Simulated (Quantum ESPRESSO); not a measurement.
# BaMnO3: which magnetic order is lowest

Aim: find out which collinear order of BaMnO3 costs least.

Program: Quantum ESPRESSO 7.5. Level of theory: PBE with U = 4 eV on Mn d (ortho-atomic projectors); plane waves with GBRV 1.5 PBE potentials, no spin-orbit coupling. Results are calculated unless marked as measured.

## 1. Starting point

It takes space group P6_3/mmc (No. 194, hexagonal). The conventional cell has a = 5.699 Å, b = 5.699 Å, c = 4.815 Å, α = 90.00°, β = 90.00°, γ = 120.00°. Ba has 12 O at 2.85 to 3.01 Å nearest. Mn has 6 O at 1.90 Å nearest. Nearest to O lie 2 Mn at 1.90 Å and 4 Ba at 2.85 to 3.01 Å. Farther neighbours and most contacts between anions are not listed.

The cell comes from the Crystallography Open Database.

## 2. Run 1, typed as ferro ++

The signs are those of the starting moments on the seeded atoms, the atoms that are given a moment.

Input file pw.in:

```
&CONTROL
  calculation = 'scf'
  prefix = 'pwscf'
  outdir = './tmp'
  pseudo_dir = './pseudo'
  disk_io = 'nowf'
/
&SYSTEM
  ibrav = 0
  celldm(1) = 8
  nat = 10
  ntyp = 3
  ecutwfc = 40
  ecutrho = 280
  nbnd = 61
  occupations = 'smearing'
  smearing = 'fd'
  degauss = 0.00367493
  nspin = 2
  starting_magnetization(1) = 0
  starting_magnetization(2) = 0.3
  starting_magnetization(3) = 0
/
&ELECTRONS
  conv_thr = 2d-08
  electron_maxstep = 150
  mixing_beta = 0.3
/
ATOMIC_SPECIES
Ba    137.3270 ba_pbe_v1.uspp.F.UPF
Mn     54.9380 mn_pbe_v1.5.uspp.F.UPF
O      15.9990 o_pbe_v1.2.uspp.F.UPF
CELL_PARAMETERS alat
   1.3462172696068    0.0000000000000    0.0000000000000
  -0.6731086348034    1.1658583544910    0.0000000000000
   0.0000000000000    0.0000000000000    1.1373316681060
ATOMIC_POSITIONS crystal
Ba      0.3333333333    0.6666666667    0.7500000000
Ba      0.6666666667    0.3333333333    0.2500000000
Mn      0.0000000000    0.0000000000    0.0000000000
Mn      0.0000000000    0.0000000000    0.5000000000
O       0.1495000000    0.2990000000    0.2500000000
O       0.8505000000    0.1495000000    0.7500000000
O       0.7010000000    0.8505000000    0.2500000000
O       0.8505000000    0.7010000000    0.7500000000
O       0.1495000000    0.8505000000    0.2500000000
O       0.2990000000    0.1495000000    0.7500000000
K_POINTS automatic
6 6 6 0 0 0
HUBBARD {ortho-atomic}
U Mn-3d 4.0000
```

Run with:

```sh
> OMP_NUM_THREADS=1 mpirun -n 4 pw.x -nk 4 -in pw.in > pw.out
```

The log of the run:

```text
Program PWSCF v.7.5 starts

     Message from routine setup:
     using ibrav=0 with symmetry is DISCOURAGED, use correct ibrav instead

     K-points division:     npool     =       4
     Subspace diagonalization in iterative solution of the eigenvalue problem:

     G-vector sticks info
     --------------------
     sticks:   dense  smooth     PW     G-vecs:    dense   smooth      PW
     Sum        2233    1285    379                72373    31297    4945

     Using Slab Decomposition

     bravais-lattice index     =            0
     lattice parameter (alat)  =       8.0000  a.u.
     unit-cell volume          =     913.9407 (a.u.)^3
     number of atoms/cell      =           10
     number of atomic types    =            3
     number of electrons       =        86.00
     number of Kohn-Sham states=           61
     kinetic-energy cutoff     =      40.0000  Ry
     charge density cutoff     =     280.0000  Ry
     scf convergence threshold =      2.0E-08
     mixing beta               =       0.3000
     number of iterations used =            8  plain     mixing
     Exchange-correlation= SLA  PW   PBE  PBE
                           (   1   4   3   4   0   0   0)
     Hubbard projectors: ortho-atomic
     Hubbard parameters of DFT+U (Dudarev formulation) in eV:
     U(Mn-3d) =  4.0000

     Internal variables: lda_plus_u =T, lda_plus_u_kind = 0

     Internal variables: orbital_resolved =F, hub_pot_fix =F, apply_U = F

     celldm(1)=   8.000000  celldm(2)=   0.000000  celldm(3)=   0.000000
     celldm(4)=   0.000000  celldm(5)=   0.000000  celldm(6)=   0.000000

     crystal axes: (cart. coord. in units of alat)
               a(1) = (   1.346217   0.000000   0.000000 )
               a(2) = (  -0.673109   1.165858   0.000000 )
               a(3) = (   0.000000   0.000000   1.137332 )

     reciprocal axes: (cart. coord. in units 2 pi/alat)
               b(1) = (  0.742822  0.428869 -0.000000 )
               b(2) = (  0.000000  0.857737  0.000000 )
               b(3) = (  0.000000 -0.000000  0.879251 )

     PseudoPot. # 1 for Ba read from file:
     ba_pbe_v1.uspp.F.UPF
     Pseudo is Ultrasoft + core correction, Zval = 10.0
     Generated by new atomic code, or converted to UPF format
     Using radial grid of  907 points,  7 beta functions with:
                l(1) =   0
                l(2) =   0
                l(3) =   1
                l(4) =   1
                l(5) =   2
                l(6) =   2
                l(7) =   3
     Q(r) pseudized with  6 coefficients,  rinner =    1.700   1.700   1.700
                                                       1.700   1.700   1.700
                                                       1.700

     PseudoPot. # 2 for Mn read from file:
     mn_pbe_v1.5.uspp.F.UPF
     Pseudo is Ultrasoft + core correction, Zval = 15.0
     Generated by new atomic code, or converted to UPF format
     Using radial grid of  859 points,  6 beta functions with:
                l(1) =   0
                l(2) =   0
                l(3) =   1
                l(4) =   1
                l(5) =   2
                l(6) =   2
     Q(r) pseudized with  8 coefficients,  rinner =    0.950   0.950   0.950
                                                       0.950   0.950

     PseudoPot. # 3 for O  read from file:
     o_pbe_v1.2.uspp.F.UPF
     Pseudo is Ultrasoft + core correction, Zval =  6.0
     Generated by new atomic code, or converted to UPF format
     Using radial grid of  737 points,  5 beta functions with:
                l(1) =   0
                l(2) =   0
                l(3) =   1
                l(4) =   1
                l(5) =   2
     Q(r) pseudized with  8 coefficients,  rinner =    0.900   0.900   0.900
                                                       0.900   0.900

     atomic species   valence    mass     pseudopotential
     Ba               10.00   137.32700     Ba( 1.00)
     Mn               15.00    54.93800     Mn( 1.00)
     O                 6.00    15.99900     O ( 1.00)

     Starting magnetic structure
     atomic species   magnetization
     Ba              0.000
     Mn              0.300
     O               0.000

     24 Sym. Ops., with inversion, found (12 have fractional translation)

   Cartesian axes

     site n.     atom                  positions (alat units)
         1        Ba     tau(   1) = (  -0.0000000   0.7772389   0.8529988  )
         2        Ba     tau(   2) = (   0.6731086   0.3886195   0.2843329  )
         3        Mn     tau(   3) = (   0.0000000   0.0000000   0.0000000  )
         4        Mn     tau(   4) = (   0.0000000   0.0000000   0.5686658  )
         5        O      tau(   5) = (   0.0000000   0.3485916   0.2843329  )
         6        O      tau(   6) = (   1.0443280   0.1742958   0.8529988  )
         7        O      tau(   7) = (   0.3712194   0.9915625   0.2843329  )
         8        O      tau(   8) = (   0.6731086   0.8172667   0.8529988  )
         9        O      tau(   9) = (  -0.3712194   0.9915625   0.2843329  )
        10        O      tau(  10) = (   0.3018892   0.1742958   0.8529988  )

     number of k points=    28  Fermi-Dirac smearing, width (Ry)=  0.0037
                       cart. coord. in units 2pi/alat
        k(    1) = (   0.0000000   0.0000000   0.0000000), wk =   0.0046296
        k(    2) = (   0.0000000   0.0000000   0.1465418), wk =   0.0092593
        k(    3) = (   0.0000000   0.0000000   0.2930837), wk =   0.0092593
        k(    4) = (   0.0000000   0.0000000  -0.4396255), wk =   0.0046296
        k(    5) = (   0.0000000   0.1429562   0.0000000), wk =   0.0277778
        [... 23 further k-points ...]

     Dense  grid:    72373 G-vectors     FFT dimensions: (  60,  60,  50)

     Smooth grid:    31297 G-vectors     FFT dimensions: (  45,  45,  40)

     Check: negative core charge=   -0.000022
     Generating pointlists ...
     new r_m :   0.2781 (alat units)  2.2252 (a.u.) for type    1
     new r_m :   0.1856 (alat units)  1.4845 (a.u.) for type    2
     new r_m :   0.1856 (alat units)  1.4845 (a.u.) for type    3

     Initial potential from superposition of free atoms

     starting charge      84.9698, renormalised to      86.0000

     negative rho (up, down):  9.598E-02 9.608E-02

     STARTING HUBBARD OCCUPATIONS:

     =================== HUBBARD OCCUPATIONS ===================
     ------------------------ ATOM    3 ------------------------
     Tr[ns(  3)] (up, down, total) =   5.00000  0.00000  5.00000
     Atomic magnetic moment for atom   3 =   5.00000
     [... lines left out ...]
     ------------------------ ATOM    4 ------------------------
     Tr[ns(  4)] (up, down, total) =   5.00000  0.00000  5.00000
     Atomic magnetic moment for atom   4 =   5.00000
     [... lines left out ...]
     Number of occupied Hubbard levels =   10.0000

     Atomic wfc used for Hubbard projectors are orthogonalized

     Starting wfcs are   76 randomized atomic wfcs

     Self-consistent Calculation

     iteration #  1     ecut=    40.00 Ry     beta= 0.30
     Davidson diagonalization with overlap
     ethr =  1.00E-02,  avg # of iterations =  2.0

     =================== HUBBARD OCCUPATIONS ===================
     ------------------------ ATOM    3 ------------------------
     Tr[ns(  3)] (up, down, total) =   3.70789  0.40285  4.11074
     Atomic magnetic moment for atom   3 =   3.30503
     [... lines left out ...]
     ------------------------ ATOM    4 ------------------------
     Tr[ns(  4)] (up, down, total) =   3.70789  0.40285  4.11074
     Atomic magnetic moment for atom   4 =   3.30503
     [... lines left out ...]
     Number of occupied Hubbard levels =    8.2215

     negative rho (up, down):  9.358E-02 9.372E-02

     total energy              =    -756.14199084 Ry
     estimated scf accuracy    <       4.32842759 Ry

     total magnetization       =     6.00 Bohr mag/cell
     absolute magnetization    =     7.27 Bohr mag/cell

     iteration #  2     ecut=    40.00 Ry     beta= 0.30
     Davidson diagonalization with overlap
     ethr =  5.03E-03,  avg # of iterations =  2.0

     negative rho (up, down):  9.245E-02 9.259E-02

     total energy              =    -756.89115270 Ry
     estimated scf accuracy    <       1.38362628 Ry

     total magnetization       =     6.00 Bohr mag/cell
     absolute magnetization    =     7.20 Bohr mag/cell

     iteration #  3     ecut=    40.00 Ry     beta= 0.30
     Davidson diagonalization with overlap
     ethr =  1.61E-03,  avg # of iterations =  1.6

     negative rho (up, down):  9.071E-02 9.085E-02

     total energy              =    -757.10581260 Ry
     estimated scf accuracy    <       0.19268534 Ry

     total magnetization       =     6.00 Bohr mag/cell
     absolute magnetization    =     7.15 Bohr mag/cell

     [... further iterations left out ...]

     iteration # 12     ecut=    40.00 Ry     beta= 0.30
     Davidson diagonalization with overlap
     ethr =  2.72E-09,  avg # of iterations =  2.0

     negative rho (up, down):  8.824E-02 8.874E-02

     total energy              =    -757.16008710 Ry
     estimated scf accuracy    <       0.00000122 Ry

     total magnetization       =     6.00 Bohr mag/cell
     absolute magnetization    =     6.88 Bohr mag/cell

     iteration # 13     ecut=    40.00 Ry     beta= 0.30
     Davidson diagonalization with overlap
     ethr =  1.42E-09,  avg # of iterations =  1.5

     negative rho (up, down):  8.824E-02 8.874E-02

     total energy              =    -757.16008745 Ry
     estimated scf accuracy    <       0.00000003 Ry

     total magnetization       =     6.00 Bohr mag/cell
     absolute magnetization    =     6.88 Bohr mag/cell

     iteration # 14     ecut=    40.00 Ry     beta= 0.30
     Davidson diagonalization with overlap
     ethr =  3.10E-11,  avg # of iterations =  2.2

     negative rho (up, down):  8.824E-02 8.874E-02

     total energy              =    -757.16008755 Ry
     estimated scf accuracy    <       0.00000003 Ry

     total magnetization       =     6.00 Bohr mag/cell
     absolute magnetization    =     6.88 Bohr mag/cell

     iteration # 15     ecut=    40.00 Ry     beta= 0.30
     Davidson diagonalization with overlap
     ethr =  3.10E-11,  avg # of iterations =  1.5

     negative rho (up, down):  8.824E-02 8.874E-02

     Magnetic moment per site  (integrated on atomic sphere of radius R)
     atom   1 (R=0.278)  charge=  6.8753  magn=  0.0027
     atom   2 (R=0.278)  charge=  6.8753  magn=  0.0027
     atom   3 (R=0.186)  charge= 11.7579  magn=  2.6952
     atom   4 (R=0.186)  charge= 11.7579  magn=  2.6952
     atom   5 (R=0.186)  charge=  5.2538  magn= -0.0395
     atom   6 (R=0.186)  charge=  5.2538  magn= -0.0395
     atom   7 (R=0.186)  charge=  5.2538  magn= -0.0395
     atom   8 (R=0.186)  charge=  5.2538  magn= -0.0395
     atom   9 (R=0.186)  charge=  5.2538  magn= -0.0395
     atom  10 (R=0.186)  charge=  5.2538  magn= -0.0395

     End of self-consistent calculation

     =================== HUBBARD OCCUPATIONS ===================
     ------------------------ ATOM    3 ------------------------
     Tr[ns(  3)] (up, down, total) =   4.09237  1.01275  5.10512
     Atomic magnetic moment for atom   3 =   3.07962
     [... lines left out ...]
     ------------------------ ATOM    4 ------------------------
     Tr[ns(  4)] (up, down, total) =   4.09237  1.01275  5.10512
     Atomic magnetic moment for atom   4 =   3.07962
     [... lines left out ...]
     Number of occupied Hubbard levels =   10.2102

     [... lines left out ...]
     the Fermi energy is    10.3992 ev

!    total energy              =    -757.16008763 Ry
     estimated scf accuracy    <          3.6E-09 Ry
     smearing contrib. (-TS)   =      -0.00000000 Ry
     internal energy E=F+TS    =    -757.16008763 Ry

     The total energy is F=E-TS. E is the sum of the following terms:
     one-electron contribution =    -473.08670706 Ry
     hartree contribution      =     283.58513809 Ry
     xc contribution           =    -152.83215953 Ry
     ewald contribution        =    -415.19796973 Ry
     Hubbard energy            =       0.37161060 Ry

     total magnetization       =     6.00 Bohr mag/cell
     absolute magnetization    =     6.88 Bohr mag/cell

     convergence has been achieved in  15 iterations

=------------------------------------------------------------------------------=
   JOB DONE.
=------------------------------------------------------------------------------=
```

Elapsed: 2.1 min, on 4 MPI ranks of Arm Neoverse V1, shared host; peak memory 1.1 GiB; 8.3 min of CPU time.

Spin moment in the atom's sphere by atom:

| atom | spin moment in the atom's sphere (μB) |
| --- | --- |
| Ba1 | 0.00 |
| Ba2 | 0.00 |
| Mn3 | 2.70 |
| Mn4 | 2.70 |
| O5 | -0.04 |
| O6 | -0.04 |
| O7 | -0.04 |
| O8 | -0.04 |
| O9 | -0.04 |
| O10 | -0.04 |

Read from the output:

* smearing term TS: 1.64e-9 eV
* magnetization: 6 μB
* absolute magnetization: 6.878 μB
* final state: ferromagnetic

(Part 1 of 2 ends here.)

[Logs and program files are shortened in this print: banners, set-up blocks, solver, clock and traceback lines can be left out without a mark of their own.]

[Logs are printed without paths, hosts, clocks, repeated set-up lines and the standing remarks that a program may print on its own settings, such as how far it seeks lower states.]

[Hosts, paths, dates, database ids (printed as entryN), source tags and the programs' standing remarks are cut or masked in the printed files.]

[Where a cell is said to come from a database of computed structures, the database is the Materials Project.]
